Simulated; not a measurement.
# ThSiO4 (I4_1/amd): V_Si, q = −2, part 2 of 2

Wanted: the geometry of V_Si at charge −2 in ThSiO4 (I4_1/amd), and the states that it brings. We take a cell of 48 host atoms with 1 Si taken out.

Plane-wave PAW DFT, PBEsol; relaxation and single points of a defect supercell at fixed charge in a uniform background.

So far: Set-up; Geometry, PBEsol.

**3. Single point on the relaxed structure**

Level of this step: plane-wave PAW DFT, PBEsol; single point of a charged defect supercell on the structure relaxed with PBEsol.

This run also reports how far each state near the gap is spread.

qm2.point/input.yaml reads:

```yaml
crystal:
  checkpoint: "../qm2.relax_smeared.run"
  host: checkpoint
total_charge: -2
basis:
  ecutwfc: 420
  xc_grid: 2
hamiltonian:
  xc: pbesol
kpoints:
  mp_grid: { grid: [1, 1, 1] }
scf:
  occupations: { method: fermi_dirac, width: 0.01 }
  max_iter: 80
output:
  forces: true
  eigenvalues: true
  charged_corrections:
    epsilon: [3.7, 3.7, 3.93]
    static_epsilon: [13.47, 13.47, 11.97]
    defect_position: [0.5, 0.5, 0.5]
  eigenstates: { localisation: true }
  populations: true
checkpoint:
  read: "../qm2.relax_smeared.run"
  write: "../qm2.point.run"
  compress: false
  write_wavefunctions: false
  write_every: 100000
```

The run is started by

```console
dft run input.yaml --threads 4 --pin off --max-ram 7536MiB --backend cpu --events-out ev --progress --plain --runs-dir out
```

Numbers of over 12 decimals in the logs are rounded to 6 here.

Log:

```text
[...]
crystal.checkpoint: the structure is that of <dir>, a `relax` run, at its step 5: its result, under pbesol at a charge of -2 e; 47 atoms read, 0 with a starting moment; crystal.structure_sha256 for this input is
Th: projections on atomic orbitals take those of the free atom [Xe 4f14 5d10] 5f0 6s2 6p6 6d2 7s2, of charge +0.00 (hamiltonian.pseudopotentials.projection_atoms); [...]
[...]
Crystal: 47 atoms, lattice volume = 640.664 Å³
Basis set: ecut = 420 eV, 12505 PW (Γ), exchange–correlation on 128×128×144 points (8 copies of the dense FFT grid, shifted against one another)
Bands: 206, of which v1, the nominal top of the filled ones, is band 159 counted from 1 (158 counted from 0)
Symmetry: 1 space group operations
[...]
k-points: 1
[...]
Stability of the state it starts from, as read at its close in the unpolarized treatment: not read negative (Ritz values of 1 − χ₀K, real part plus size of imaginary part, from 1.2 to 1.5, by its mixing steps under no symmetry)
[...]
SCF iter   1: F=—  HF=-126798.021736 eV  |F-HF|=—  |Δ(HF+E_count)|=         —  Δρ=3.42e-6  dr2=9.65e-8  ethr=9.60e-11  ⟨swp⟩=3.0  Hψ=505  notcnv=0
[...]
SCF iter   2: F=-126798.021736 eV  HF=-126798.021736 eV  |F-HF|=6.02e-8  |Δ(HF+E_count)|=   2.59e-9  Δρ=3.13e-6  dr2=6.91e-8  ethr=3.04e-11  ⟨swp⟩=3.0  Hψ=500  notcnv=0
SCF 1 converged in 2 iterations: F = -126798.021736 eV  dr2 = 6.91e-8
[...]
SCF converged after 2 iterations
Free energy (F): -126798.021736 eV
[...]
Internal energy: -126797.994123 eV  (E = F + TS)
E sigma→0 (E₀):  -126798.007930 eV
Entropy (-TS):   -0.027612 eV (-0.587 meV/atom)
Fermi energy:    7.604743 eV
[...]
--- Forces (eV/Å), atoms counted from 1 ---
  atom   1  Th    -0.00024668    -0.00060223    -0.00017103
  atom   2  Th    -0.00012270    -0.00317010     0.00047312
  [... 1 atom left out ...]
  atom   4  Th    -0.00027424     0.00133385    -0.00251860
  [... 12 atoms left out ...]
  atom  17  O     -0.00935836    -0.00029951    -0.00162298
  [... 5 atoms left out ...]
  atom  23  O     -0.00130408    -0.00352090     0.00469376
  [... 2 atoms left out ...]
  atom  26  O      0.00140054     0.00214989     0.00473361
  [... 3 atoms left out ...]
  atom  30  O      0.00908871    -0.00176149    -0.00277145
  [... 2 atoms left out ...]
  atom  33  O      0.00063988     0.01005689     0.00403441
  [... 3 atoms left out ...]
  atom  37  O      0.00264617     0.00023695    -0.00392397
  [... 2 atoms left out ...]
  atom  40  O     -0.00191356     0.00046751    -0.00328638
  [... 5 atoms left out ...]
  atom  46  O     -0.00135064    -0.01046947     0.00223311
  [... 1 atom left out ...]
  max |Σ_I F_I| component: 3.65e-5 eV/Å
[...]
F Makov-Payne    = n/a  (the rows are of the electrons' constant alone; dft place-levels tells what screens the charge)
[...]
--- Band table (eV) ---
[...]
--- Löwdin populations: 47 sites ---
  site symbol       q [e]
     0     Th     10.8611
     1     Th     10.9096
  [... 1 atom left out ...]
     3     Th     10.9096
  [... 12 atoms left out ...]
    16      O      6.3812
  [... 5 atoms left out ...]
    22      O      6.6346
  [... 2 atoms left out ...]
    25      O      6.6346
  [... 3 atoms left out ...]
    29      O      6.3812
  [... 2 atoms left out ...]
    32      O      6.3812
  [... 3 atoms left out ...]
    36      O      6.6347
  [... 2 atoms left out ...]
    39      O      6.6346
  [... 5 atoms left out ...]
    45      O      6.3812
  [... 1 atom left out ...]
  spilling = 0.007040 (of n_electrons = 318.000000)
```

Run time: 2.9 s. Hardware: 4 threads of Arm Neoverse V2, shared host; peak memory 0.69 GiB; 9.5 s of CPU time.

From eigenstates.tsv, first k-point; energies on the run's zero. The participation number counts the atoms that a state is spread over, of 47; bands count from 0.

| spin | band | energy (eV) | occupation | participation | largest share on | share |
| --- | --- | --- | --- | --- | --- | --- |
| both | 154 | 7.033 | 2.00 | 18.8 | O33 | 0.11 |
| both | 155 | 7.184 | 2.00 | 20.3 | O17 | 0.09 |
| both | 156 | 7.358 | 2.00 | 9.5 | O17 | 0.16 |
| both | 157 | 7.395 | 2.00 | 14.7 | O33 | 0.12 |
| both | 158 | 7.603 | 1.07 | 12.6 | O33 | 0.13 |
| both | 159 | 7.606 | 0.93 | 12.6 | O17 | 0.13 |
| both | 160 | 12.374 | 0.00 | 13.5 | Th3 | 0.17 |
| both | 161 | 12.535 | 0.00 | 5.4 | Th3 | 0.29 |
| both | 162 | 12.604 | 0.00 | 5.0 | Th1 | 0.32 |
| both | 163 | 12.653 | 0.00 | 6.9 | Th1 | 0.30 |
| both | 164 | 12.654 | 0.00 | 6.8 | Th3 | 0.31 |

Löwdin populations of the atoms near the centre, and their excess over far atoms of the same element, which can also hold differences between inequivalent host sites (the log counts sites from 0):

| atom | distance from the centre (Å) | electrons | excess |
| --- | --- | --- | --- |
| O30 | 1.90 | 6.381 | -0.274 |
| O46 | 1.90 | 6.381 | -0.274 |
| O17 | 1.90 | 6.381 | -0.274 |
| O33 | 1.91 | 6.381 | -0.274 |
| Th4 | 3.03 | 10.910 | 0.048 |
| Th2 | 3.03 | 10.910 | 0.048 |
| O23 | 3.48 | 6.635 | -0.021 |
| O37 | 3.48 | 6.635 | -0.020 |

From the caveats of place-levels on the PBEsol run of this state at the zone centre alone, each cut to its opening words:

- charge −2: it parts from the run at its places by a charge that spreads by about 3 Å along one vector (1.4 Å or more is wide), by its potential at epsilon [3.7, 3.7, [...]
- charge −2: its only k-point is the zone centre, where a defect's energies can be off by tenths of an eV or more
- charge −2: its alignment with the host at atomic sites is doubtful: the cell is too small to show whether the defect's potential has decayed: take a larger one

**4. What came out**

| Property | Result |
| --- | --- |
| charge | −2 |
| total moment | none, the run has no spin polarisation |
| energy over the lowest state of this charge, uncorrected | 0.26 eV |
| energy gained in the first finished relaxation of this state as set up | 3.01 eV, from the randomly displaced start |
| largest displacement from the ideal sites | 0.26 Å |
| atoms nearest to the centre | O 1.90, O 1.90, O 1.90, O 1.91, Th 3.03, Th 3.03 Å |
| correction by place-levels, image charge and alignment (PBEsol) | 1.34 eV |
| states at the filling edge | filled in part |

**Reading.** At charge −2 the cell relaxes by 3.01 eV from its start (a figure that depends in part on that start) in its first finished relaxation; after the last one (PBEsol) atoms stand up to 0.26 Å from the ideal sites. place-levels (PBEsol) holds charge −2 at 2 μB (lowest) and 0 μB (0.31 eV over the lowest), and puts (−1/−2) at 0.60 eV and (−2/−3) at 1.05 eV above the valence top, with a gap of 4.98 eV. Another run of this charge, with another spin or start, lies 0.26 eV lower under PBEsol at the zone centre alone, so this is not the ground state. The energy fell by 3.005 eV from the randomly displaced start; against the sites as typed, O33 ends farthest off, by 0.26 Å, once the mean shift is taken out. Under PBEsol at the zone centre alone, some levels at the filling edge are filled in part, under a smearing of 0.01 eV. Fixed occupations did not converge here, and a width of 0.01 eV did. What this leaves open: sampling at the zone centre alone can move energies of charged and open-shell states by tenths of an eV or more in cells of this size; PBEsol makes the gap too small and tends to spread out bound carriers; spin–orbit coupling, which can matter with heavy atoms, is left out.

[Logs are printed without paths, hosts, clocks, repeated set-up lines and the standing remarks that a program may print on its own settings, such as how far it seeks lower states.]

[Hosts, paths, dates, database ids (printed as entryN), source tags and the programs' standing remarks are cut or masked in the printed files.]

[A defect's name tells the site on which it was built; relaxed atoms can leave that site.]

[For some hosts the program warned that the k-mesh of the response run may be too coarse for force constants and the static dielectric constant; such warnings are not shown here.]
